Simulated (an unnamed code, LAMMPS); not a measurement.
# A ladder of settings on glassy 65SnO2-35SiO2 (mol %) (60 atoms)

Aim: see how far forces, energy, pressure and gap of glassy 65SnO2-35SiO2 (mol %) (60 atoms) move when the settings change, and what each change costs. A setting counts as converged where the r.m.s. difference of forces stays under 1 % of the r.m.s. force.

Calculated with the unnamed code; Kohn-Sham DFT, PBE, PAW (set soft_2), plane waves.

Report form: the programs' logs are mostly left out.

**1. Starting point**

The cell holds 60 atoms: 13 Sn, 7 Si and 40 O. Its edges and angles: a = 9.248 Å, b = 9.248 Å, c = 9.248 Å, α = 90.0°, β = 90.0°, γ = 90.0°. 60 atoms (13 Sn, 7 Si, 40 O) placed at random at 4.63 g/cm³, melted at 4000 K for 10 ps at fixed volume with the Morse and Coulomb pair potential with partial charges (Pedone, Malavasi, Menziani, Cormack and Segre, J. Phys. Chem. B 110, 11780 (2006)). Quenched from 4000 K to 300 K at 10 K/ps and fixed volume, held 10 ps at zero pressure, then minimised at fixed cell.

Before any run, some limits are plain. The quench rate of 10 K/ps is many orders above laboratory rates, so the cell is likely richer in defects and strain than a real sample. The network of bonds at the start is that of the classical potential that made the cell, and needn't be the one that DFT or experiment would give. Only the Γ point is sampled in the main run, in a cell whose shortest periodic width is 9 Å.

**2. Making the structure**

A classical potential supplies the starting structure, since it reaches far longer times than DFT.

This step: classical MD, Morse and Coulomb pair potential with partial charges (Pedone, Malavasi, Menziani, Cormack and Segre, J. Phys. Chem. B 110, 11780 (2006)) (LAMMPS 22 Jul 2025 - Update 4).

in.lmp reads:

```
# melt-quench of Sn13Si7O40
units metal
atom_style charge
boundary p p p
region box block 0 9.4857 0 9.4857 0 9.4857
create_box 3 box
mass 1 118.7100   # Sn
mass 2 28.0850   # Si
mass 3 15.9990   # O
create_atoms 1 random 13 405875 NULL overlap 1.5 maxtry 2000
create_atoms 2 random 7 405882 NULL overlap 1.5 maxtry 2000
create_atoms 3 random 40 405889 NULL overlap 1.5 maxtry 2000
pair_style hybrid/overlay pedone 5.5 coul/long 8.0
pair_coeff * * coul/long
pair_coeff 1 3 pedone 0.079400 2.156770 2.633076 3   # Sn-O
pair_coeff 2 3 pedone 0.340554 2.006700 2.100000 1   # Si-O
pair_coeff 3 3 pedone 0.042395 1.379316 3.618701 22   # O-O
set type 1 charge 2.4
set type 2 charge 2.4
set type 3 charge -1.2
kspace_style pppm 1.0e-4
neigh_modify delay 0 every 1 check yes
thermo_style custom step time temp pe press density
thermo_modify norm yes
timestep 0.002
thermo 100
min_style cg
minimize 1e-4 1e-4 200 2000
reset_timestep 0
velocity all create 4000 405876 mom yes dist gaussian
fix lim all nve/limit 0.05
fix lan all langevin 4000 4000 0.2 405877 zero yes
thermo 500
run 1000 post no
# [... 10 lines left out ...]
thermo 1666
fix md all npt temp 300 300 0.2 iso 0 0 2
run 5000 post no
unfix md
thermo 100
min_style cg
minimize 0 1e-3 2000 20000
write_dump all custom glass.dump id type xs ys zs modify sort id
```

Launch:

```bash
lmp -in in.lmp -log none -nocite
```

**3. Plane-wave single point**

This run is the reference for what follows, at a cutoff of 420 eV.

input.yaml reads:

```yaml
crystal:
  lattice:
    - [9.2476, 0.0, 0.0]
    - [0.0, 9.2476, 0.0]
    - [0.0, 0.0, 9.2476]
  atoms:
    - { symbol: Sn, position: [0.67313, 0.81529, 0.91324] }
    - { symbol: Sn, position: [0.3299, 0.88697, 0.85476] }
    - { symbol: Sn, position: [0.19831, 0.24374, 0.84542] }
    - { symbol: Sn, position: [0.92454, 0.13091, 0.0539] }
    - { symbol: Sn, position: [0.773, 0.49963, 0.03949] }
    - { symbol: Sn, position: [0.82268, 0.83498, 0.26131] }
    - { symbol: Sn, position: [0.59779, 0.19608, 0.87423] }
    - { symbol: Sn, position: [0.3104, 0.20023, 0.16218] }
[... 48 atom lines left out ...]
    - { symbol: O, position: [0.00038, 0.10471, 0.84688] }
    - { symbol: O, position: [0.88506, 0.85758, 0.75923] }
    - { symbol: O, position: [0.63465, 0.79659, 0.66054] }
    - { symbol: O, position: [0.26457, 0.06451, 0.74138] }
kpoints:
  mp_grid: { grid: [1, 1, 1] }
hamiltonian:
  xc: pbe
scf:
  occupations: { method: fixed }
output:
  forces: true
  stress: true
  populations: intrinsic
  dos:
    method: { smearing: { sigma: 0.15 } }
    de: 0.1
    projected: { site_lists: { O: [O], Si: [Si], Sn: [Sn] } }
  eigenvalues: true
  write_density: true
  write_potential: true
  volumetric_format: npy
```

Launch:

```bash
dft run input.yaml --threads 4 --pin off --max-ram 8192MiB --backend cpu --events-out ev --progress --plain --runs-dir out
```

The job ended after 3.6 s (4 threads of AMD EPYC 9R45, shared host; peak memory 1.1 GiB).

Numbers from this run:

| Item | Value |
| --- | --- |
| free energy | -105469.3840 eV |
| free energy per atom | -1757.8231 eV/atom |
| SCF cycles | 10 |
| pressure | 6.678 GPa |
| r.m.s. force component | 0.775 eV/Å |
| longest force | 2.526 eV/Å |
| Fermi energy | 6.649 eV |
| gap (highest filled to lowest empty level) | 0.9539 eV |

The r.m.s. force component of 0.78 eV/Å and the pressure of 6.7 GPa set the scale for the differences below.

**4. Support functions low**

The cell is solved in localised support functions.

This step: Kohn-Sham DFT, PBE, PAW (set soft_2), localised support functions (low) (unnamed code).

input.yaml, the sections that differ from step 3:

```yaml
scf:
  occupations: { method: fixed }
  eigensolver: { kind: { support_functions: { accuracy: low } } }
  max_iter: 150
output:
  forces: true
  stress: true
  populations: true
  dos:
    method: { smearing: { sigma: 0.15 } }
    de: 0.1
    projected: { site_lists: { O: [O], Si: [Si], Sn: [Sn] } }
  eigenvalues: true
# crystal, kpoints, hamiltonian: as in step 3
```

The job ended after 49 s (4 threads; peak memory 2.3 GiB).

The program notes that the band table was not solved further than the SCF left it and it switched symmetry off.

Keys that differ from the reference: support_functions.accuracy = "low" and scf.max_iter = 150.

Forces differ from the reference by 2.1 meV/Å r.m.s., 0.28 % of their size, well within a tolerance of 1 %; the energy by -6.2 meV/atom and the pressure by -0.041 GPa.

**5. K-mesh 2×2×2**

A denser mesh tests the sampling of the Brillouin zone.

This step: Kohn-Sham DFT, PBE, PAW (set soft_2), plane waves (unnamed code).

input.yaml, the sections that differ from step 4:

```yaml
kpoints:
  mp_grid: { grid: [2, 2, 2] }
scf:
  occupations: { method: fixed }
output:
  forces: true
  stress: true
  populations: true
  dos:
    method: { smearing: { sigma: 0.08 } }
    de: 0.1
    projected: { site_lists: { O: [O], Si: [Si], Sn: [Sn] } }
  eigenvalues: true
# crystal, hamiltonian: as in step 4
```

Run time: 21 s. Hardware: 4 threads; peak memory 4.8 GiB.

Forces differ from the reference by 22 meV/Å r.m.s., 2.8 % of their size, over a tolerance of 1 %; the energy by -7.3 meV/atom, the pressure by +0.12 GPa and the gap by -0.013 eV. This is the tighter run, so the reference isn't converged in this setting (nor is this run shown to be).

**6. Support functions medium**

With localised support functions most steps grow linearly with size, though the diagonalisation grows faster unless the density matrix is cut; this run measures error and cost at this size. Besides, the program derives a nominal cutoff of 464 eV for this run, against the reference's 420.

This step: Kohn-Sham DFT, PBE, PAW (set soft_2), localised support functions (medium) (unnamed code).

input.yaml, the sections that differ from step 5:

```yaml
kpoints:
  mp_grid: { grid: [1, 1, 1] }
scf:
  occupations: { method: fixed }
  eigensolver: { kind: { support_functions: { accuracy: medium } } }
  max_iter: 150
output:
  forces: true
  stress: true
  populations: true
  dos:
    method: { smearing: { sigma: 0.15 } }
    de: 0.1
    projected: { site_lists: { O: [O], Si: [Si], Sn: [Sn] } }
  eigenvalues: true
# crystal, hamiltonian: as in step 5
```

Wall time 54 s (4 threads); peak memory 2.3 GiB; 3.5 min of CPU time.

Keys that differ from the reference: support_functions.accuracy = "medium" and scf.max_iter = 150.

Forces differ from the reference by 2.1 meV/Å r.m.s., 0.27 % of their size, well within a tolerance of 1 %; the energy by -6.2 meV/atom and the pressure by -0.041 GPa.

**7. Cutoff 300 eV**

The basis is cut, and this run measures the price in accuracy. It goes from 420 to 300 eV.

This step: Kohn-Sham DFT, PBE, PAW (set soft_2), plane waves (unnamed code).

input.yaml, the sections that differ from step 6:

```yaml
scf:
  occupations: { method: fixed }
output:
  forces: true
  stress: true
  populations: intrinsic
  dos:
    method: { smearing: { sigma: 0.08 } }
    de: 0.1
    projected: { site_lists: { O: [O], Si: [Si], Sn: [Sn] } }
  eigenvalues: true
basis:
  ecutwfc: "300 eV"
# crystal, kpoints, hamiltonian: as in step 6
```

Run time: 2.2 s. Hardware: 4 threads; peak memory 0.8 GiB.

The program notes that the cutoff lies under the one recommended for these potentials.

Forces differ from the reference by 54 meV/Å r.m.s., 6.9 % of their size, far over a tolerance of 1 %; the energy by +318 meV/atom, the pressure by +0.35 GPa and the gap by -0.040 eV. The setting is coarser than the default on purpose.

**8. Own harder PAW set (930 eV)**

The potentials are swapped, which tests an error that a higher cutoff doesn't remove. The valence count goes from 450 to 554 electrons, so the frozen core changes too. Besides, the cutoff goes from 420 to 930 eV.

This step: Kohn-Sham DFT, PBE, PAW (dft set), plane waves (unnamed code).

input.yaml: that of step 7 with these lines changed.

```diff
@@ -11,2 +11,3 @@
   xc: pbe
+  pseudopotentials: { kind: paw, source: dft }
 scf:
@@ -16,3 +17,3 @@
   stress: true
-  populations: intrinsic
+  populations: true
   dos:
@@ -22,3 +23 @@
   eigenvalues: true
-basis:
-  ecutwfc: "300 eV"
```

Run time: 13 s. Hardware: 4 threads; peak memory 3.1 GiB.

Keys that differ from the reference: hamiltonian.pseudopotentials.kind = "paw" and hamiltonian.pseudopotentials.source = "dft".

Forces differ from the reference by 3.7 meV/Å r.m.s., 0.48 % of their size; the pressure by -0.077 GPa.

**9. Cutoff 500 eV**

The basis is enlarged, to see how much basis error the reference still holds. It goes from 420 to 500 eV.

This step: Kohn-Sham DFT, PBE, PAW (set soft_2), plane waves (unnamed code).

input.yaml: that of step 8 with these lines changed.

```diff
@@ -11,3 +11,2 @@
   xc: pbe
-  pseudopotentials: { kind: paw, source: dft }
 scf:
@@ -23 +22,3 @@
   eigenvalues: true
+basis:
+  ecutwfc: "500 eV"
```

The job ended after 4 s (4 threads; peak memory 1.3 GiB).

Forces differ from the reference by 1.7 meV/Å r.m.s., 0.22 % of their size, well within a tolerance of 1 %; the energy by -4.5 meV/atom and the pressure by -0.023 GPa.

**10. Another setting: accuracy = "medium"**

Changed here: accuracy = "medium".

input.yaml: that of step 9 with these lines changed.

```diff
@@ -18,3 +18,3 @@
   dos:
-    method: { smearing: { sigma: 0.08 } }
+    method: { smearing: { sigma: 0.15 } }
     de: 0.1
@@ -22,3 +22,2 @@
   eigenvalues: true
-basis:
-  ecutwfc: "500 eV"
+accuracy: medium
```

The job ended after 3.1 s (4 threads; peak memory 1 GiB).

Forces differ from the reference by 0 meV/Å r.m.s., 0 % of their size. The change had no effect here: energy, forces and cycles are those of the reference.

**11. Cost against change**

Differences are against the plane-wave reference (Kohn-Sham DFT, PBE, PAW (set soft_2), plane waves), whose r.m.s. force component is 0.775 eV/Å. Energies are set beside the reference only for runs with its functional, potentials and electron count. The program adds a Pulay correction for the finite basis to its stress, so pressure follows the cutoff otherwise than in a code without one. Times are for 4 threads of AMD EPYC 9R45, shared host. The reference's time includes grids, which some other runs skip.

```
                        run  Δ force, r.m.s. (meV/Å)  share of r.m.s. force (%)  Δ energy (meV/atom)  Δ pressure (GPa)  Δ gap (eV)  cycles   time  host memory (GiB)
                  reference                        -                          -                    -                 -           -      10  3.6 s                1.1
      support functions low                     2.14                      0.276                -6.18           -0.0413      0.0011      12   49 s                2.3
               k-mesh 2×2×2                     22.0                       2.84                -7.30             0.124     -0.0134      10   21 s                4.8
   support functions medium                     2.10                      0.271                -6.18           -0.0409      0.0011      14   54 s                2.3
              cutoff 300 eV                     53.8                       6.94                  318             0.346     -0.0401      10  2.2 s               0.80
own harder PAW set (930 eV)                     3.73                      0.481                    -           -0.0775      0.0018      13   13 s                3.1
              cutoff 500 eV                     1.70                      0.220                -4.46           -0.0229      0.0014      10    4 s                1.3
        accuracy = "medium"                        0                          0                    0                 0           0      10  3.1 s                1.0
```

**12. What the reference run shows**

The comparisons rest on this run, so its electronic structure is set out here.

Neighbours are counted within 2.58 Å (O-Sn), 2.16 Å (O-Si).

Length of the force by element and coordination:

```
element  coordination  atoms  mean length of the force (eV/Å)  spread   least  most
      O           all     40                             1.28   0.466   0.358  2.46
      O             2     20                             1.52   0.405   0.770  2.46
      O             3     20                             1.05   0.402   0.358  1.75
     Si           all      7                             1.25   0.306   0.818  1.86
     Sn           all     13                             1.15   0.608  0.0646  2.53
     Sn             5      7                             1.03   0.558  0.0646  1.92
     Sn             6      5                             1.30   0.690   0.603  2.53
     Sn             7      1                             1.29       0    1.29  1.29
```

Intrinsic-atomic-orbital charges by element and coordination:

```
element  coordination  atoms  mean charge (e)  spread   least    most
      O           all     40           -0.875  0.0294  -0.940  -0.806
      O             2     20           -0.898  0.0164  -0.940  -0.862
      O             3     20           -0.852  0.0198  -0.885  -0.806
     Si           all      7             1.72  0.0306    1.67    1.76
     Sn           all     13             1.77  0.0267    1.72    1.84
     Sn             5      7             1.78  0.0246    1.76    1.84
     Sn             6      5             1.76  0.0163    1.73    1.78
     Sn             7      1             1.72       0    1.72    1.72
```

Density of states as counts of states in windows of 1 eV (from the Fermi level), total and the larger projections:

```
from (eV)  to (eV)  total   O p  Sn p  Sn s
      -10       -9    3.3   2.1   0.0   0.3
       -9       -8   10.2   6.3   0.2   2.2
       -8       -7   15.1   9.6   0.4   3.3
       -7       -6   13.7   9.5   1.1   1.4
       -6       -5   20.9  15.7   2.6   0.4
       -5       -4   28.9  23.1   3.0   0.3
       -4       -3   32.8  27.9   2.1   0.2
       -3       -2   42.0  38.4   1.0   0.2
       -2       -1   47.2  45.0   0.6   0.1
       -1        0   24.8  23.9   0.3   0.1
        0        1    2.4   1.2   0.0   0.7
        1        2    0.6   0.1   0.0   0.3
        2        3    2.9   0.9   0.2   1.3
        3        4   10.4   3.4   0.9   4.6
        4        5    9.3   2.8   1.1   3.7
```

With fixed occupations the program's Fermi level is the highest filled level.

Between -23 and -10 eV lie 210 more states.

The levels nearest the highest filled one (over half full), pooled over k-points and spins:

```
level less the highest filled one (eV)  occupation
                                -0.563           2
                                -0.490           2
                                -0.439           2
                                -0.351           2
                                -0.235           2
                                     0           2
                                 0.954           0
                                  2.80           0
                                  3.01           0
                                  3.40           0
                                  3.50           0
                                  3.56           0
```

Valence density in the ab plane at fractional z = 0.864, with atoms of Sn and Si and O within 0.2 Å of it. It is the smooth field of the valence electrons, not physical close to the nuclei.

Ten steps, logarithmic in the rise over the least value, from '_' (0 e/Å³) to '@' (13 e/Å³), each cell a mean:
```
..________..::==++++----++##%%**--....________......
__________..==##%%%%**--==++**++--::::............__
________..::==%%@@@@##--::::----==++==--::::::::....
____..::----==**%%%%++--::..::--**####++::::::::::..
__..--++**++====++++------::::--**%%##++::........__
__::++##%%##==::::::--====--::::==**++==::....______
..::++##%%**==::....--==++==::..::--====--::..______
..::==++++==::..__..::------......--++****==::______
::..::----::....____..::::..____..--**%%%%++::......
::....::----::....__....________..--**####++::....::
--::..--==++++==::..______________::==++++--......::
::::::--++####**--..______________....::::..____..::
......--++%%%%**--..______________________________..
____..::==****++::..________________________________
______..::----::..__________________________________
____..::--==--::....________......____......________
____..==**##**==::::::......::----::....::....______
__..::++%%@@%%++------::::--++##**==::::::....______
::::--++%%@@%%++--------::==##@@@@**--::....____..::
++==--==++**++--::::--::::==##@@@@**--......__..--==
##**==::::--::::..........--++##**==::....__..::++##
%%##==::....::......__....----==--::..........::++##
**++--..__....::........--++++==::......____..::==**
--::..____....::::::..::++##%%**--..__________..::--
```
Columns run along a (9.2 Å), rows up along b (9.2 Å). Atoms in or near the plane, at fractional coordinates: Sn at (0.33, 0.89), Sn at (0.20, 0.24), Sn at (0.60, 0.20), Si at (0.08, 0.60), O at (0.54, 0.99), O at (0.23, 0.48), O at (0.16, 0.75), O at (0.75, 0.62), O at (0.00, 0.10).

Electrostatic potential energy in the ab plane at fractional z = 0.864, with atoms of Sn and Si and O within 0.2 Å of it. With pseudopotentials it is smooth inside the atoms' cores, unlike the true potential.

Ten even steps from '0' (-35 eV) to '9' (14 eV), each cell a mean:
```
99999865545750028889999999
99998757995575467677899999
99999758997578865545799999
99998756985688755875689999
99953565555788756985689999
99710177778778865655789999
88610289888768886667899999
74334799999889998863489998
40004899999999999830059997
20003789888899999940069997
40004568888899999985689998
75454004888899999999999998
88774003888999999999999999
99887336899999999999999999
99888778899999999999999999
98865557899999888899999999
98746755789987655789999999
98659995688885566568999999
98659985688875899658999999
67755655788875899658999997
03776567899885576568999961
02888888899987655689999850
36999988889985468899999874
99999887778850028999999888
```
Columns run along a (9.2 Å; values clipped at the 3rd and 97th percentile), rows up along b (9.2 Å). Atoms in or near the plane, at fractional coordinates: Sn at (0.33, 0.89), Sn at (0.20, 0.24), Sn at (0.60, 0.20), Si at (0.08, 0.60), O at (0.54, 0.99), O at (0.23, 0.48), O at (0.16, 0.75), O at (0.75, 0.62), O at (0.00, 0.10).

Mean intrinsic-atomic-orbital charges: O -0.87, Si +1.72, Sn +1.77 e. The largest share in the top eV of filled states is O p (98 % of the projected weight), and in the lowest eV of empty states Sn s (52 % of the projected weight).

[end of part 1 of 2]

[Logs are printed without paths, hosts, clocks, repeated set-up lines and the standing remarks that a program may print on its own settings, such as how far it seeks lower states.]

[Hosts, paths, dates, database ids (printed as entryN), source tags and the programs' standing remarks are cut or masked in the printed files.]
